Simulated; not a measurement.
# As2O3 (layers cut from the bulk crystal): band gap by G0W0 on PBE, part 2 of 2

Aim: the quasiparticle gap of As2O3 (layers cut from the bulk crystal), starting from PBE.

PBE, then G0W0 on it, plane waves, PAW. Known limits of the many-body steps: finite bands, screening cutoff and k mesh; no spin-orbit coupling in G0W0; screening cutoff under 40 eV in some runs; crude mesh.

So far. Step 2 (Relaxation): The program's warnings for this run: xc potential rough in thin density.

## (3) The PBE band structure

Levels along a band path and on the mesh show where this functional puts the band edges.

This step: DFT, PBE, plane waves, PAW; PAW set soft_1.

The cell differs from the one that the last finished run ended in (c 31.500 → 27.500 Å).

File input.yaml:

```yaml
crystal:
  lattice:
    - [8.1980617427, 0.0, 0.0]
    - [0.0, 4.6331604154, 0.0]
    - [0.0, 0.0, 27.5]
  atoms:
    - { symbol: As, position: [0.9488585747, 0.2116722287, 0.4605879361] }
    - { symbol: O, position: [0.1648331314, 0.1516713201, 0.4609818507] }
    - { symbol: O, position: [0.8767442571, 0.8543001916, 0.4772318973] }
    - { symbol: As, position: [0.5269212276, 0.6654446522, 0.4830646808] }
    - { symbol: O, position: [0.4713714786, 0.0441316074, 0.4865871323] }
    - { symbol: O, position: [0.3421023774, 0.5441316074, 0.5134128677] }
    - { symbol: As, position: [0.2865526284, 0.1654446522, 0.5169353192] }
    - { symbol: O, position: [0.9367295989, 0.3543001916, 0.5227681027] }
    - { symbol: O, position: [0.6486407246, 0.6516713201, 0.5390181493] }
    - { symbol: As, position: [0.8646152813, 0.7116722287, 0.5394120639] }
  periodic: [true, true, false]
kpoints:
  mp_grid: { grid: [2, 4, 1] }
  band_path:
    path: [[0, 0, 0], [0.5, 0, 0], [0.5, 0.5, 0], [0, 0.5, 0], [0, 0, 0]]
    npoints: 10
hamiltonian:
  xc: pbe
  pseudopotentials: { kind: paw, paw: { folder: soft_1 } }
scf:
  occupations: { method: fermi_dirac, width: 0.02 }
  n_extra_bands: 7
output:
  eigenvalues: true
  forces: true
  stress: true
  write_density: true
  write_potential: true
  elf: true
  volumetric_format: npy
```

Started as:

```bash
dft run input.yaml --threads 4 --pin off --max-ram 17510MiB --backend cpu --events-out ev --progress --plain --runs-dir out
```

Numbers of over 12 decimals in the logs are rounded to 6 here.

What it wrote:

```text
[...]
Crystal: 10 atoms, lattice volume = 1044.531 Å³
Basis set: ecut = 420 eV, 20439 PW (Γ), exchange–correlation on 120×64×384 points (8 copies of the dense FFT grid, shifted against one another)
Bands: 55, of which v1, the nominal top of the filled ones, is band 48 counted from 1 (47 counted from 0)
Symmetry: 2 space group operations
[...]
k-points: 6 of 8 (time reversal used)
[...]
SCF iter   1: F=—  HF=-22835.693367 eV  |F-HF|=—  |Δ(HF+E_count)|=         —  Δρ=5.79e-2  dr2=3.52e1  ethr=3.10e-3  ⟨swp⟩=9.3  Hψ=1368  notcnv=0
[...]
SCF iter  10: F=-22826.297641 eV  HF=-22826.297641 eV  |F-HF|=2.61e-8  |Δ(HF+E_count)|=   4.02e-7  Δρ=2.41e-6  dr2=5.24e-8  ethr=1.04e-10  ⟨swp⟩=22.5  Hψ=3393  notcnv=0
SCF 1 converged in 10 iterations: F = -22826.297641 eV  dr2 = 5.24e-8
[...]
NSCF: frozen V_eff on 41 k-points
[...]
SCF converged after 10 iterations
Free energy (F): -22826.297641 eV
[...]
Internal energy: -22826.297641 eV  (E = F + TS)
E sigma→0 (E₀):  -22826.297641 eV
Fermi energy:    -4.205629 eV
[...]
--- Forces (eV/Å), atoms counted from 1 ---
  atom   1  As     0.01860715    -0.00765497    -0.03510699
  atom   2  O     -0.00533492     0.00343667    -0.01966799
  atom   3  O      0.00047936     0.00285559    -0.00979563
  atom   4  As    -0.00980871     0.00098180    -0.00943240
  atom   5  O     -0.00551100     0.00037812    -0.00810795
  atom   6  O      0.00551100     0.00037812     0.00810795
  atom   7  As     0.00980871     0.00098180     0.00943240
  atom   8  O     -0.00047936     0.00285559     0.00979563
  atom   9  O      0.00533492     0.00343667     0.01966799
  atom  10  As    -0.01860715    -0.00765497     0.03510699
  max |Σ_I F_I| component: 5.59e-6 eV/Å
--- 2D stress c σ (N/m, compression-positive) ---
        0.467984       0.000000       0.000000
        0.000000       0.473092       0.000000
        0.000000       0.000000       0.000000
  P = ½ c Tr σ = 0.4705 N/m
--- Band table (eV; the first three rows and the last of 6) ---
  k-point 0: bands = [... 44 lower, -7.4167, -7.0292, -6.8968, -6.1893, -2.1114, -1.8090 (-1.8090°), -1.6238 (-1.6238°), -1.1087 (-1.1087°), ... 3 higher]
  k-point 1: bands = [... 44 lower, -7.3644, -7.2367, -6.9514, -6.4595, -1.8745, -1.8708, -1.5881, -1.2891 (-1.2890°), ... 3 higher]
  k-point 2: bands = [... 44 lower, -7.4928, -7.4928, -6.7850, -6.7850, -1.7919, -1.7919, -1.5531, -1.5531, ... 3 higher]
  k-point 5: bands = [... 44 lower, -7.3174, -7.3174, -6.7871, -6.7871, -1.9959, -1.9959, -1.6362, -1.6362, ... 3 higher]
  ° read free of the cell's end (the report's vacuum.weakly_bound_levels)
```

The job ended after 43 s (4 threads of Arm Neoverse V1, shared host; peak memory 2.5 GiB; 2.8 min of CPU time).

Reading the cycles: dr2 is the Hartree energy of the density residual (eV), the measure of convergence; HF is the Harris–Foulkes estimate of the energy, which meets the free energy F at convergence.

Numbers from this step:

- filled bands: 48
- gap: 3.971 eV
- valence top at: Γ
- conduction bottom at: X
- least direct gap: 4.027 eV
- cell height: 27.5 Å
- thickness between outer atoms: 2.168 Å
- ionisation potential (top face): 6.189 eV
- electron affinity (top face): 2.219 eV

Over mesh and path the gap is 3.971 eV, from k = Γ to k = (0.500, 0.000, 0.000). The least direct gap found is 4.027 eV, at k = (0.500, 0.000, 0.000). The program's warnings for this run: xc potential rough in thin density.

The electronic bands at the labelled points (eV, zero at the top of the highest nominally filled band):

| point | band 45 | band 46 | band 47 | band 48 | band 49 | band 50 | band 51 | band 52 |
| --- | --- | --- | --- | --- | --- | --- | --- | --- |
| Γ | -1.23 | -0.84 | -0.71 | 0.00 | 4.08 | 4.38 | 4.57 | 5.08 |
| halfway | -1.21 | -1.02 | -0.58 | -0.03 | 4.02 | 4.14 | 4.80 | 4.98 |
| X | -1.30 | -1.14 | -0.50 | -0.06 | 3.97 | 4.00 | 4.90 | 4.92 |
| halfway | -1.13 | -1.06 | -0.68 | -0.32 | 4.13 | 4.19 | 4.35 | 4.89 |
| S | -1.13 | -1.13 | -0.60 | -0.60 | 4.19 | 4.19 | 4.55 | 4.55 |
| halfway | -1.21 | -1.21 | -0.59 | -0.59 | 4.30 | 4.30 | 4.58 | 4.58 |
| Y | -1.30 | -1.30 | -0.60 | -0.60 | 4.40 | 4.40 | 4.64 | 4.64 |
| halfway | -1.18 | -1.05 | -0.76 | -0.27 | 4.31 | 4.32 | 4.60 | 4.90 |
| Γ | -1.23 | -0.84 | -0.71 | 0.00 | 4.08 | 4.38 | 4.57 | 5.08 |

Valence density in the ca plane at fractional y = 0.152, with atoms of O and As within 0.2 Å of it. It is the smooth field of the valence electrons, not physical close to the nuclei.

Ten steps, logarithmic in the rise over the least value, from '0' (0 e/Å³) to '9' (30 e/Å³), each cell a mean:
```
00000000000000000001268731111000000000000000
00000000000000000001258631111000000000000000
00000000000000000001134311110000000000000000
00000000000000000000111110000000000000000000
00000000000000000000000000000000000000000000
00000000000000000000000000000000000000000000
00000000000000000000000000000000000000000000
00000000000000000000000000000000000000000000
00000000000000000000000000000000000000000000
00000000000000000000000121100000000000000000
00000000000000000000001343100000000000000000
00000000000000000000002444210000000000000000
00000000000000000000001333210000000000000000
00000000000000000000000122332100000000000000
00000000000000000000000125874100000000000000
00000000000000000000011126995210000000000000
00000000000000000000134334773200000000000000
00000000000000000000256532332100000000000000
00000000000000000000256531111000000000000000
00000000000000000000235421000000000000000000
00000000000000000000123210000000000000000000
00000000000000000000135421100000000000000000
```
Columns run along c (16.0 Å, from fractional 0.17 to 0.75 of the cell), rows up along a (8.2 Å). Atoms in or near the plane, at fractional coordinates: O at (0.46, 0.16), As at (0.52, 0.29).

ELF in the ca plane at fractional y = 0.152, with atoms of O and As within 0.2 Å of it. It is the smooth field of the valence electrons, not physical close to the nuclei.

Values, 12 rows by 16 columns, each cell a mean:
```
0.00 0.00 0.00 0.00 0.01 0.23 0.78 0.66 0.21 0.35 0.42 0.03 0.00 0.00 0.00 0.00
0.00 0.00 0.00 0.00 0.01 0.29 0.82 0.79 0.39 0.22 0.25 0.02 0.00 0.00 0.00 0.00
0.00 0.00 0.00 0.00 0.00 0.10 0.42 0.47 0.19 0.05 0.04 0.01 0.00 0.00 0.00 0.00
0.00 0.00 0.00 0.00 0.00 0.00 0.02 0.03 0.02 0.01 0.00 0.00 0.00 0.00 0.00 0.00
0.00 0.00 0.00 0.00 0.00 0.00 0.00 0.03 0.28 0.26 0.01 0.00 0.00 0.00 0.00 0.00
0.00 0.00 0.00 0.00 0.00 0.00 0.00 0.21 0.77 0.70 0.09 0.00 0.00 0.00 0.00 0.00
0.00 0.00 0.00 0.00 0.00 0.00 0.01 0.25 0.77 0.62 0.20 0.09 0.01 0.00 0.00 0.00
0.00 0.00 0.00 0.00 0.00 0.00 0.01 0.04 0.32 0.39 0.66 0.63 0.11 0.00 0.00 0.00
0.00 0.00 0.00 0.00 0.00 0.00 0.10 0.42 0.42 0.21 0.74 0.88 0.26 0.00 0.00 0.00
0.00 0.00 0.00 0.00 0.00 0.01 0.18 0.77 0.67 0.50 0.86 0.74 0.12 0.00 0.00 0.00
0.00 0.00 0.00 0.00 0.00 0.00 0.06 0.55 0.67 0.24 0.29 0.11 0.00 0.00 0.00 0.00
0.00 0.00 0.00 0.00 0.00 0.03 0.23 0.41 0.42 0.17 0.17 0.01 0.00 0.00 0.00 0.00
```
Columns run along c (16.0 Å, from fractional 0.17 to 0.75 of the cell), rows up along a (8.2 Å). Atoms in or near the plane, at fractional coordinates: O at (0.46, 0.16), As at (0.52, 0.29).

## (4) G0W0 on the 2×4×1 mesh

G0W0 replaces the xc potential by a self-energy built once from the orbitals of the start. Levels are corrected in the window of bands that the input names, at points of the mesh.

This step: G0W0 on PBE, plane waves, PAW; PAW set soft_1.

input.yaml, the sections that differ from step 3:

```yaml
kpoints:
  mp_grid: { grid: [2, 4, 1] }
scf:
  occupations: { method: fixed }
  convergence: { dr2_threshold: 1.0e-10 }
gw:
  n_empty_bands: 715
  ecut_chi: 45.0
  qp_bands: [v3, c3]
  qp_kpoints: band_edges
  screening: { model: contour_deformation }
# crystal, hamiltonian: as in step 3
# output: removed
```

What it wrote:

```text
[...]
Crystal: 10 atoms, lattice volume = 1044.531 Å³
Basis set: ecut = 420 eV, 20439 PW (Γ)
Bands: 58, of which v1, the nominal top of the filled ones, is band 48 counted from 1 (47 counted from 0)
Symmetry: 2 space group operations
[...]
k-points: 6 of 8 (time reversal used)
[...]
SCF iter   1: F=—  HF=-22835.692923 eV  |F-HF|=—  |Δ(HF+E_count)|=         —  Δρ=5.79e-2  dr2=3.52e1  ethr=3.10e-3  ⟨swp⟩=6.0  Hψ=1233  notcnv=0  defer=39
[...]
SCF iter  13: F=-22826.297984 eV  HF=-22826.297984 eV  |F-HF|=1.49e-10  |Δ(HF+E_count)|=  3.64e-10  Δρ=5.81e-8  dr2=3.80e-11  ethr=1.00e-12  ⟨swp⟩=16.5  Hψ=1965  notcnv=0
SCF 1 converged in 13 iterations: F = -22826.297984 eV  dr2 = 3.80e-11
[...]
G₀W₀ screening: q 1/6
[... further progress lines ...]
SCF converged after 13 iterations
Free energy (F): -22826.297984 eV
[...]
Internal energy: -22826.297984 eV  (E = F + TS)
E sigma→0 (E₀):  -22826.297984 eV
Fermi energy:    -6.189345 eV
[...]
--- Band table (eV; the first three rows and the last of 6) ---
  k-point 0: bands = [... 44 lower, -7.4168, -7.0293, -6.8969, -6.1893, -2.1112, -1.8090 (-1.8090°), -1.6238 (-1.6237°), -1.1085 (-1.1084°), ... 6 higher]
  k-point 1: bands = [... 44 lower, -7.3645, -7.2368, -6.9515, -6.4595, -1.8742, -1.8708, -1.5880, -1.2890 (-1.2890°), ... 6 higher]
  k-point 2: bands = [... 44 lower, -7.4929, -7.4929, -6.7851, -6.7851, -1.7919, -1.7919, -1.5531, -1.5531, ... 6 higher]
  k-point 5: bands = [... 44 lower, -7.3175, -7.3175, -6.7872, -6.7872, -1.9958, -1.9958, -1.6362, -1.6362, ... 6 higher]
  ° read free of the cell's end (the report's vacuum.weakly_bound_levels)
--- G₀W₀: contour deformation, 5 samples at zero and on the imaginary axis and 1 off it, 8 q-points, 715 empty bands' worth ---
  eigenvalues of the whole cell's RPA ε∞ on this k-mesh (on a slab, of 1 + 4πα/V) = 1.1098, 1.4438, 1.4450; static W/v taken at q = 0 is 0.792947
  bands read: the sum over 763 bands ends inside a degenerate multiplet in 2 slots, whose members it reads at an even weight; the widest, k=2: bands 763 to 764 (counted from 1) at 1/2 each
  gw.qp_kpoints: band_edges: 6 of 6 stored k-points solved, in 1 pass; an edge of the gap read off the rows below is read off those points alone
    ik  band        ε_KS         Σx   Σc(E_QP)       V_xc       Z   E_QP_lin       E_QP  E_QP is
     0    46     -7.0293   -24.6012     3.9218   -19.5632  0.7673    -8.1683    -8.1455  root
     0    47     -6.8969   -22.1519     2.7820   -18.3186  0.7861    -7.9656    -7.9481  root
     0    48     -6.1893   -22.4462     2.7055   -18.7552  0.7889    -7.1887    -7.1748  root
     0    49     -2.1112    -8.5917    -2.6620   -12.9038  0.8280    -0.4216    -0.4611  root
     0    50     -1.8090    -8.9697    -2.8819   -13.5243  0.8251    -0.0946    -0.1364  root
     0    51     -1.6238    -9.4903    -3.1290   -14.3980  0.8167     0.2052     0.1549  root
     1    46     -7.2368   -22.5831     3.1624   -18.2982  0.7783    -8.3813    -8.3592  root
     1    47     -6.9515   -23.1797     3.2885   -18.8079  0.7776    -8.0548    -8.0347  root
     1    48     -6.4595   -22.3541     2.7737   -18.5567  0.7864    -7.4992    -7.4832  root
     1    49     -1.8742    -8.7467    -2.6451   -13.0327  0.8257    -0.1929    -0.2334  root
     1    50     -1.8708    -9.6831    -2.9017   -14.2862  0.8221    -0.1272    -0.1693  root
     1    51     -1.5880    -8.9584    -3.0113   -13.6707  0.8218     0.1582     0.1129  root
     2    46     -7.4929   -25.2092     4.3242   -19.7232  0.7591    -8.6817    -8.6546  root
     2    47     -6.7851   -22.6387     3.0213   -18.5477  0.7815    -7.8736    -7.8547  root
     2    48     -6.7851   -22.6387     3.0213   -18.5477  0.7815    -7.8736    -7.8547  root
     2    49     -1.7919    -9.7051    -2.8043   -14.1784  0.8204    -0.0815    -0.1229  root
     2    50     -1.7919    -9.7051    -2.8043   -14.1784  0.8204    -0.0815    -0.1229  root
     2    51     -1.5531    -9.1090    -2.7553   -13.5021  0.8201     0.1267     0.0848  root
     3    46     -7.3316   -26.1795     4.7030   -20.3152  0.7535    -8.5206    -8.4929  root
     3    47     -6.6888   -21.6316     2.5452   -18.0429  0.7905    -7.7486    -7.7323  root
     3    48     -6.2456   -22.5618     2.7326   -18.8466  0.7877    -7.2423    -7.2282  root
     3    49     -2.2184    -8.8025    -2.7457   -13.2303  0.8259    -0.4956    -0.5364  root
     3    50     -2.1909    -8.7236    -2.8885   -13.2335  0.8274    -0.5327    -0.5694  root
     3    51     -1.2852    -9.5670    -2.9364   -14.2392  0.8141     0.5001     0.4505  root
     4    46     -7.2533   -25.4541     4.3179   -20.0025  0.7606    -8.4119    -8.3870  root
     4    47     -6.8666   -21.9337     2.7971   -18.0493  0.7855    -7.9729    -7.9538  root
     4    48     -6.5111   -22.5029     2.8440   -18.6299  0.7849    -7.5566    -7.5401  root
     4    49     -2.0561    -8.7495    -2.8422   -13.1798  0.8264    -0.4323    -0.4680  root
     4    50     -1.9988    -9.0228    -2.7641   -13.4264  0.8225    -0.3199    -0.3593  root
     4    51     -1.8373    -8.9886    -2.9275   -13.5917  0.8249    -0.1202    -0.1617  root
     5    46     -7.3175   -24.9350     4.1370   -19.6518  0.7623    -8.4892    -8.4637  root
     5    47     -6.7872   -22.8187     3.1120   -18.6278  0.7807    -7.8854    -7.8660  root
     5    48     -6.7872   -22.8187     3.1120   -18.6278  0.7807    -7.8854    -7.8660  root
     5    49     -1.9958    -9.1613    -2.8345   -13.5896  0.8244    -0.3662    -0.4020  root
     5    50     -1.9958    -9.1613    -2.8345   -13.5896  0.8244    -0.3662    -0.4020  root
     5    51     -1.6362    -9.4644    -2.7675   -13.9080  0.8202     0.0836     0.0399  root
```

Run time: 14 min. Hardware: 4 threads; peak memory 13 GiB.

Numbers from this step:

```
bands summed                                    : 763
plane waves in the screening matrix             : 739
q-points in the mesh                            : 8
G0W0 gap over the corrected points              : 6.605 eV
k of the valence top                            : 0, 0, 0
k of the conduction bottom                      : -0.5, 0, 0
starting gap on the mesh                        : 3.971 eV
Z at the valence top                            : 0.7889
Z at the conduction bottom                      : 0.8274
least direct G0W0 gap over the corrected points : 6.659 eV
```

Over all 6 irreducible mesh points the G0W0 gap is 6.605 eV, from k = Γ to k = (-0.500, 0.000, 0.000). The PBE gap of this run on the mesh is 3.971 eV. Other states bound it: the two that bound the G0W0 gap lie 3.998 eV apart in PBE, so state for state the correction is 6.605 − 3.998 = +2.607 eV, while gap against gap it is 6.605 − 3.971 = +2.634 eV.

Labels follow the order of the start: v1 is the top filled band, c1 the lowest empty one; levels that stay degenerate share a row, the window can cut a multiplet, doubted levels are not marked in this list, bands outside the window were not corrected, and the list may be a part of the corrected levels. Levels before and after the correction, in eV, zero at the valence-band top of each column:

|  | conduction bottom | valence top |
| --- | --- | --- |
| Kohn-Sham | 3.97 | 0.00 |
| G0W0 | 6.61 | 0.00 |

|  | level | occupation | energy (eV) |
| --- | --- | --- | --- |
| Kohn-Sham | Γ v3 | 2 | -0.840 |
| Kohn-Sham | Γ v2 | 2 | -0.708 |
| Kohn-Sham | Γ v1 | 2 | 0.000 |
| Kohn-Sham | Γ c1 | 0 | 4.078 |
| Kohn-Sham | Γ c2 | 0 | 4.380 |
| Kohn-Sham | Γ c3 | 0 | 4.566 |
| Kohn-Sham | (-0.5 0 0) v3 | 2 | -1.142 |
| Kohn-Sham | (-0.5 0 0) v2 | 2 | -0.499 |
| Kohn-Sham | (-0.5 0 0) v1 | 2 | -0.056 |
| Kohn-Sham | (-0.5 0 0) c1 | 0 | 3.971 |
| Kohn-Sham | (-0.5 0 0) c2 | 0 | 3.998 |
| Kohn-Sham | (-0.5 0 0) c3 | 0 | 4.904 |
| G0W0 | Γ v3 | 2 | -0.971 |
| G0W0 | Γ v2 | 2 | -0.773 |
| G0W0 | Γ v1 | 2 | 0.000 |
| G0W0 | Γ c1 | 0 | 6.714 |
| G0W0 | Γ c2 | 0 | 7.038 |
| G0W0 | Γ c3 | 0 | 7.330 |
| G0W0 | (-0.5 0 0) v3 | 2 | -1.318 |
| G0W0 | (-0.5 0 0) v2 | 2 | -0.558 |
| G0W0 | (-0.5 0 0) v1 | 2 | -0.053 |
| G0W0 | (-0.5 0 0) c1 | 0 | 6.638 |
| G0W0 | (-0.5 0 0) c2 | 0 | 6.605 |
| G0W0 | (-0.5 0 0) c3 | 0 | 7.625 |

The parts of the quasiparticle energy for the two states that bound the G0W0 gap, in eV on the run's own scale (QP = start + Σx + Σc − Vxc, with Σc at the quasiparticle energy):

| edge | k | band | start | Σx | Σc | Vxc | Z | QP |
| --- | --- | --- | --- | --- | --- | --- | --- | --- |
| valence top | Γ | 48 | −6.189 | −22.446 | 2.705 | −18.755 | 0.789 | −7.175 |
| conduction bottom | (-0.500, 0.000, 0.000) | 50 | −2.191 | −8.724 | −2.889 | −13.233 | 0.827 | −0.569 |

## (5) The runs together

Each gap is the least one over the points named; times are wall times on shared hosts, not benchmarks. A G0W0 time includes the run's own self-consistent start. Rows marked * are further runs, not shown as steps, whose inputs differ from the G0W0 step on the same start in the columns given; solver thresholds can differ too. Symmetry makes (0.500, 0.000, 0.000) and (-0.500, 0.000, 0.000) one point.

| level | mesh | files, cutoff | bands summed, screening | points | gap (eV) | valence top | conduction bottom | least direct gap (eV) | time |
| --- | --- | --- | --- | --- | --- | --- | --- | --- | --- |
| PBE | 2×4×1 | soft_1 PAW, 420 eV | - | mesh and path | 3.971 | Γ | (0.500, 0.000, 0.000) | 4.027 | 43 s |
| G0W0@PBE* | 2×4×1 | soft_1 PAW, 420 eV | 165, 13.5 eV | all 6 irreducible mesh points | 7.315 | Γ | (-0.500, 0.000, 0.000) | 7.351 | 82 s |
| G0W0@PBE* | 2×4×1 | soft_1 PAW, 420 eV | 380, 27 eV | all 6 irreducible mesh points | 6.810 | Γ | (-0.500, 0.000, 0.000) | 6.856 | 3.7 min |
| G0W0@PBE | 2×4×1 | soft_1 PAW, 420 eV | 763, 45 eV | all 6 irreducible mesh points | 6.605 | Γ | (-0.500, 0.000, 0.000) | 6.659 | 14 min |
| G0W0@PBE* | 2×2×1 | soft_1 PAW, 420 eV | 380, 27 eV | all 4 irreducible mesh points | 6.804 | Γ | (-0.500, 0.000, 0.000) | 6.853 | 83 s |

## (6) What came out

- PBE gap over mesh and path: 3.971 eV, from k = Γ to k = (0.500, 0.000, 0.000)
- G0W0@PBE gap over all 6 irreducible mesh points: 6.605 eV, from k = Γ to k = (-0.500, 0.000, 0.000)
- estimated limit in bands and cutoff, on this mesh: 6.402 eV
- GW settings: 2×4×1 mesh, 715 empty bands, screening to 45 eV, PAW set soft_1 files
- known limits: finite bands, screening cutoff and k mesh; no spin-orbit coupling in G0W0; screening cutoff under 40 eV in some runs; crude mesh

In words: Over all 6 irreducible mesh points the G0W0 gap is 6.605 eV, from k = Γ to k = (-0.500, 0.000, 0.000). The PBE gap of this run on the mesh is 3.971 eV. Other states bound it: the two that bound the G0W0 gap lie 3.998 eV apart in PBE, so state for state the correction is 6.605 − 3.998 = +2.607 eV, while gap against gap it is 6.605 − 3.971 = +2.634 eV. The valence state moves by −7.175 − (−6.189) = −0.986 eV and the conduction state by −0.569 − (−2.191) = +1.622 eV, on the run's own scale; with 165 bands the edge states move by −1.272 and +2.045 eV, so the split between the edges depends on the bands and cutoff. Both edges that PBE shows over mesh and path lie at k points where levels were corrected. Levels at other points were not corrected, so a lower G0W0 gap elsewhere in the zone is not ruled out. From 165 bands and 13.5 eV to 763 bands and 45 eV the gap moves by 6.605 − 7.315 = −0.710 eV (rung by rung 7.315, 6.810, 6.605 eV); bands and screening cutoff rise together, so their parts are not told apart. A line in one over the bands through the two highest rungs gives 6.605 + (6.605 − 6.810) × 380 / (763 − 380) = 6.402 eV, and through the pair below 6.810 + (6.810 − 7.315) × 165 / (380 − 165) = 6.422 eV. The two agree within 0.03 eV and the same two states bound the gap in each rung, so 6.402 eV is taken as an estimate of the limit on this mesh. With the 2×2×1 mesh in place of the 2×4×1 mesh and all else as in the G0W0@PBE row with 380 bands, the gap differs by 6.804 − 6.810 = −0.006 eV, and that of the start by 3.977 − 3.971 = +0.006 eV. The G0W0 runs are scalar-relativistic. G0W0 is shown with one set of atomic data (soft_1 PAW), so the error from the files is not known here. A screening cutoff under 40 eV is crude: G0W0@PBE with 165 bands at 13.5 eV and G0W0@PBE with 380 bands at 27 eV. The 2×2×1 mesh is crude for this cell: the images of its supercell lie only 9 Å apart. Failed or unusable runs on PBE in this series, left out of the table: PBE+SOC (4×6×1 mesh, soft_1 PAW files, 420 eV) reached its time limit after 6.8 min.

[Paths, hosts, dates, memory and timing lines, banners, echoed tables and standing remarks are left out of the program output.]

[Logs are printed without paths, hosts, clocks, repeated set-up lines and the standing remarks that a program may print on its own settings, such as how far it seeks lower states.]

[Runs of the session that timed out or met a known fault of the program may be left out.]

[Cells called generated may have been cut or substituted from an entry of the Crystallography Open Database or the Materials Project.]

[Hosts, paths, dates, database ids (printed as entryN), source tags and the programs' standing remarks are cut or masked in the printed files.]
